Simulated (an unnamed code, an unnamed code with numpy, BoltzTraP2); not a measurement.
# Band extrema and thermoelectric coefficients of SrO, part 3 of 4

Aim: where do the bands of SrO have their extrema, how heavy are electrons and holes, and what Seebeck coefficient follows?

unnamed code; DFT LDA, scalar-relativistic, plane waves, PAW.

So far, gap on the ground-state mesh (eV): step 2 (a first look on a coarse mesh) 2.46; step 3 (relaxing cell and atoms, k-mesh 9×9×6, smearing width 0.02 eV) 2.64; step 6 (k-mesh 9×9×6, smearing width 0.01 eV, other band count) 2.64.

## (7) Transport from the interpolated bands

The bands are interpolated by star functions and summed on a fine mesh. With rigid bands and one relaxation time τ, the Seebeck coefficient is free of τ and the conductivities scale with it.

This step: DFT LDA, scalar-relativistic, plane waves, PAW (unnamed code with numpy post-processing).

Numbers from this step:

```
hole density-of-states mass at 300 K     : 2.41 m_e, all valleys
electron density-of-states mass at 300 K : 0.398 m_e, all valleys; rough where light
gap used                                 : 2.637 eV
```

Rigid bands, constant relaxation time; rows that the mesh does not resolve are left out; y agrees with x. Transport, by row, the first 40 of 48 rows:

```
T (K)  doping (cm^-3, + holes)  mu - E_VBM (eV)  S x (uV/K)  S z (uV/K)  sigma/tau x (1/(Ω m s))  sigma/tau z (1/(Ω m s))  kappa_e/tau x (W/(m K s))  kappa_e/tau z (W/(m K s))  S² sigma/tau x (W/(m K² s))  S² sigma/tau z (W/(m K² s))  R_H, B along z (cm³/C)  Lorenz number (1e-8 V²/K²)  conductivity mass (m_e)  minority/majority carriers  mean S with tau ~ 1/DOS (uV/K)
  300                 -1.00e21            3.408       -13.6       -13.4                  5.94e19                  3.77e19                    4.34e14                    2.75e14                      1.10e10                       6.72e9                -0.00626                        2.43                     0.54                    5.20e-59                            -4.1
  300                 -3.00e20            3.015       -29.2       -26.9                  2.07e19                  1.32e19                    1.50e14                    9.61e13                      1.77e10                       9.60e9                 -0.0208                        2.41                    0.464                    7.10e-52                           -14.3
  300                 -1.00e20            2.825       -56.4       -53.3                  7.39e18                  5.14e18                    5.12e13                    3.52e13                      2.35e10                      1.46e10                 -0.0624                         2.3                    0.424                    3.30e-48                           -33.8
  300                 -3.00e19            2.717      -113.1      -111.5                  2.28e18                  1.64e18                    1.45e13                    1.02e13                      2.92e10                      2.04e10                  -0.208                        2.11                    0.409                    7.10e-46                             -80
  300                 -1.00e19            2.663      -187.8      -187.1                  7.70e17                  5.55e17                    4.54e12                    3.22e12                      2.72e10                      1.94e10                  -0.623                        1.96                    0.404                    1.70e-44                          -147.3
  300                 -3.00e18            2.622      -283.4      -282.9                  2.32e17                  1.67e17                    1.32e12                    9.37e11                      1.87e10                      1.34e10                   -2.08                        1.89                    0.401                    2.80e-43                          -239.1
  300                 -1.00e18            2.591      -375.6      -375.2                  7.76e16                  5.59e16                    4.35e11                    3.09e11                      1.09e10                       7.87e9                   -6.23                        1.86                    0.401                    2.80e-42                            -330
  300                 -1.00e17             2.53      -572.8      -572.5                  7.76e15                  5.60e15                    4.32e10                    3.08e10                       2.55e9                       1.83e9                   -62.3                        1.85                      0.4                    2.90e-40                          -526.7
  300                  1.00e17           0.1769       867.9       817.7                  9.39e14                  5.79e15                     6.09e9                    3.56e10                       7.07e8                       3.87e9                    75.7                        2.08                      1.1                    2.90e-40                           730.5
  300                  1.00e18           0.1173       669.6       619.4                  9.39e15                  5.79e16                    6.09e10                    3.56e11                       4.21e9                      2.22e10                    7.57                        2.08                      1.1                    2.90e-42                           532.3
  300                  3.00e18           0.0888       575.1       525.1                  2.82e16                  1.73e17                    1.83e11                    1.07e12                       9.33e9                      4.78e10                    2.52                        2.08                      1.1                    3.20e-43                           438.1
  300                  1.00e19           0.0572       471.9       422.6                  9.43e16                  5.75e17                    6.08e11                    3.54e12                      2.10e10                      1.03e11                   0.757                        2.08                     1.11                    2.90e-44                             336
  300                  3.00e19           0.0275       378.8       331.2                  2.85e17                  1.70e18                    1.82e12                    1.05e13                      4.09e10                      1.86e11                   0.252                        2.08                     1.12                    3.00e-45                           245.8
  300                  1.00e20          -0.0079       279.6       237.8                  9.72e17                  5.40e18                    6.04e12                    3.40e13                      7.60e10                      3.05e11                  0.0755                        2.09                     1.15                    2.30e-46                           156.7
  300                  3.00e20          -0.0466       193.8       164.6                  3.01e18                  1.47e19                    1.84e13                    9.62e13                      1.13e11                      3.99e11                  0.0249                        2.14                     1.22                    1.70e-47                            94.8
  300                  1.00e21          -0.1055       113.2       104.4                  9.99e18                  4.15e19                    6.31e13                    2.98e14                      1.28e11                      4.53e11                 0.00723                         2.3                     1.37                    5.30e-49                            47.1
  600                 -1.00e21            3.402       -29.2       -29.1                  5.91e19                  3.74e19                    8.83e14                    5.59e14                      5.02e10                      3.16e10                -0.00627                        2.49                    0.543                    1.20e-29                            -2.8
  600                 -3.00e20            3.008       -57.3         -54                  2.06e19                  1.32e19                    2.85e14                    1.85e14                      6.76e10                      3.84e10                 -0.0208                        2.32                    0.467                    7.80e-26                           -30.4
  600                 -1.00e20            2.813        -106      -100.7                  7.29e18                  4.99e18                    9.35e13                    6.25e13                      8.19e10                      5.05e10                 -0.0624                        2.13                    0.432                    1.00e-23                           -69.3
  600                 -3.00e19            2.691      -185.6      -181.3                  2.24e18                  1.58e18                    2.65e13                    1.80e13                      7.73e10                      5.19e10                  -0.208                        1.95                    0.418                    3.60e-22                          -141.9
  600                 -1.00e19            2.616        -272      -268.3                  7.54e17                  5.35e17                    8.59e12                    5.84e12                      5.58e10                      3.85e10                  -0.624                        1.88                    0.414                    4.70e-21                          -224.9
  600                 -3.00e18            2.547      -372.6      -369.2                  2.27e17                  1.61e17                    2.55e12                    1.73e12                      3.15e10                      2.20e10                   -2.08                        1.85                    0.412                    5.90e-20                          -324.1
  600                 -1.00e18            2.488      -466.4        -463                  7.57e16                  5.38e16                    8.45e11                    5.75e11                      1.65e10                      1.15e10                   -6.24                        1.84                    0.412                    5.50e-19                          -417.4
  600                 -1.00e17            2.368      -664.4        -661                  7.57e15                  5.39e15                    8.44e10                    5.75e10                       3.34e9                       2.35e9                   -62.4                        1.84                    0.412                    5.60e-17                          -615.2
  600                  1.00e17           0.4332       977.1       965.3                  8.63e14                  4.11e15                    1.02e10                    5.78e10                       8.24e8                       3.83e9                    74.4                        2.23                     1.45                    5.60e-17                           858.5
  600                  1.00e18           0.3141       778.7         767                  8.63e15                  4.11e16                    1.02e11                    5.78e11                       5.23e9                      2.42e10                    7.44                        2.23                     1.45                    5.60e-19                           660.1
  600                  3.00e18           0.2573       684.1       672.4                  2.59e16                  1.23e17                    3.06e11                    1.73e12                      1.21e10                      5.57e10                    2.48                        2.23                     1.45                    6.20e-20                           565.6
  600                  1.00e19           0.1948       580.5         569                  8.63e16                  4.10e17                    1.02e12                    5.77e12                      2.91e10                      1.33e11                   0.743                        2.24                     1.45                    5.60e-21                           462.2
  600                  3.00e19           0.1375       486.2       475.2                  2.59e17                  1.22e18                    3.06e12                    1.73e13                      6.11e10                      2.77e11                   0.248                        2.24                     1.46                    6.10e-22                           368.6
  600                  1.00e20           0.0735       383.8       374.6                  8.59e17                  4.03e18                    1.02e13                    5.69e13                      1.27e11                      5.66e11                  0.0742                        2.24                     1.47                    5.30e-23                           268.6
  600                  3.00e20           0.0121       292.9       288.2                  2.55e18                  1.17e19                    3.04e13                    1.66e14                      2.19e11                      9.71e11                  0.0247                        2.26                     1.51                    5.40e-24                           183.2
  600                  1.00e21           -0.064       201.3       206.8                  8.06e18                  3.58e19                    9.94e13                    5.14e14                      3.26e11                      1.53e12                 0.00729                        2.29                     1.63                    3.70e-25                           102.3
  900                 -1.00e21            3.385       -48.4       -49.3                  5.84e19                  3.70e19                    1.37e15                    8.80e14                      1.37e11                      9.01e10                -0.00629                        2.61                    0.549                    1.30e-19                            -1.6
  900                 -3.00e20            2.997       -83.8       -80.4                  2.03e19                  1.30e19                    4.06e14                    2.65e14                      1.43e11                      8.43e10                 -0.0209                        2.23                    0.473                    6.70e-17                           -47.4
  900                 -1.00e20            2.792      -145.9      -139.8                  7.16e18                  4.82e18                    1.32e14                    8.70e13                      1.52e11                      9.42e10                 -0.0625                        2.03                    0.442                    2.80e-15                          -101.1
  900                 -3.00e19            2.649      -234.6      -228.7                  2.20e18                  1.51e18                    3.80e13                    2.53e13                      1.21e11                      7.92e10                  -0.208                        1.91                    0.429                    5.90e-14                          -185.3
  900                 -1.00e19            2.549      -324.5      -318.8                  7.37e17                  5.12e17                    1.25e13                    8.30e12                      7.76e10                      5.20e10                  -0.625                        1.86                    0.426                    6.50e-13                          -273.4
  900                 -3.00e18             2.45      -426.5      -420.9                  2.22e17                  1.54e17                    3.72e12                    2.47e12                      4.03e10                      2.73e10                   -2.08                        1.84                    0.424                    7.70e-12                          -374.7
  900                 -1.00e18            2.364      -520.7      -515.1                  7.39e16                  5.15e16                    1.24e12                    8.23e11                      2.00e10                      1.37e10                   -6.25                        1.84                    0.424                    7.10e-11                          -468.6
  900                 -1.00e17            2.184      -718.9      -713.3                  7.40e15                  5.15e15                    1.24e11                    8.23e10                       3.82e9                       2.62e9                   -62.5                        1.84                    0.424                     7.10e-9                          -666.7
```

Mean of the diagonal. Table of Seebeck coefficient by p-type doping:

```
p-type doping (cm^-3)  300 K (μV/K)  600 K (μV/K)  900 K (μV/K)
               1.0e17           851           973          1057
               1.0e18           653           775           858
               3.0e18           558           680           764
               1.0e19           456           577           660
               3.0e19           363           483           566
               1.0e20           266           381           463
               3.0e20           184           291           371
               1.0e21           110           203           275
```

The density of states has structure finer than the step of the table below, so its rows give means over 0.1 eV, whole bins alone (the curve runs from -1.5 to 4.12 eV). Peaks (eV: height): -1.36: 8.50, -0.98: 18.5, -0.32: 17.8.

Table of density of states by energy, zero at the valence-band maximum; means over each step:

energy (eV), density of states (states/eV/cell) and a bar:
```
     -1.4        5.9 ############
     -1.3        5.6 ############
     -1.2        4.7 ##########
     -1.1        6.4 #############
     -1.0       14.4 ##############################
     -0.9       10.2 #####################
     -0.8        6.9 ##############
     -0.7        6.5 ##############
     -0.6        6.8 ##############
     -0.5        8.5 ##################
     -0.4       13.5 ############################
     -0.3       11.7 ########################
     -0.2        2.9 ######
     -0.1        1.2 ##
      0.0        0.1 
      0.1        0.0 
      0.2        0.0 
      0.3        0.0 
      0.4        0.0 
      0.5        0.0 
      0.6        0.0 
      0.7        0.0 
      0.8        0.0 
      0.9        0.0 
      1.0        0.0 
      1.1        0.0 
      1.2        0.0 
      1.3        0.0 
      1.4        0.0 
      1.5        0.0 
      1.6        0.0 
      1.7        0.0 
      1.8        0.0 
      1.9        0.0 
      2.0        0.0 
      2.1        0.0 
      2.2        0.0 
      2.3        0.0 
      2.4        0.0 
      2.5        0.0 
      2.6        0.0 
      2.7        0.0 
      2.8        0.1 
      2.9        0.1 
      3.0        0.1 
      3.1        0.1 
      3.2        0.1 
      3.3        0.2 
      3.4        0.2 
      3.5        0.2 
      3.6        0.4 #
      3.7        0.7 #
      3.8        1.0 ##
      3.9        1.2 ##
      4.0        1.4 ###
```

Settings: bands on 18×18×12 points, 1662 star functions (5 a point), sums on 105×105×72; no shift of the gap.

The thermal density-of-states mass of electrons, 0.40 mₑ, agrees with 0.39 mₑ from the curvature and the valley count.

Measured cost of this study's runs, whether or not they are used above (unnamed code, LDA, SrO, 4 atoms, cutoff 420 eV), all on 2 threads of Intel Xeon 6975P-C (Granite Rapids), shared host:

| run | k-mesh | dense mesh | runs | wall time |
| --- | --- | --- | --- | --- |
| SCF | 6×6×4 | – | 1 | 0.87 s |
| cell relaxation | 9×9×6 | – | 2 | 4.4 to 14 s each |
| SCF, dense-mesh levels and bands, from a saved state | 9×9×6 | 18×18×12 | 1 | 5.9 s |
| SCF and states at listed k-points, from a saved state | 9×9×6 | – | 1 | 4.6 s |

(Continued in part 4 of 4.)

[Launcher and loader lines and one remark on files are left out of these logs.]

[Logs are printed without paths, hosts, clocks, repeated set-up lines and the standing remarks that a program may print on its own settings, such as how far it seeks lower states.]

[Hosts, paths, dates, database ids (printed as entryN), source tags and the programs' standing remarks are cut or masked in the printed files.]
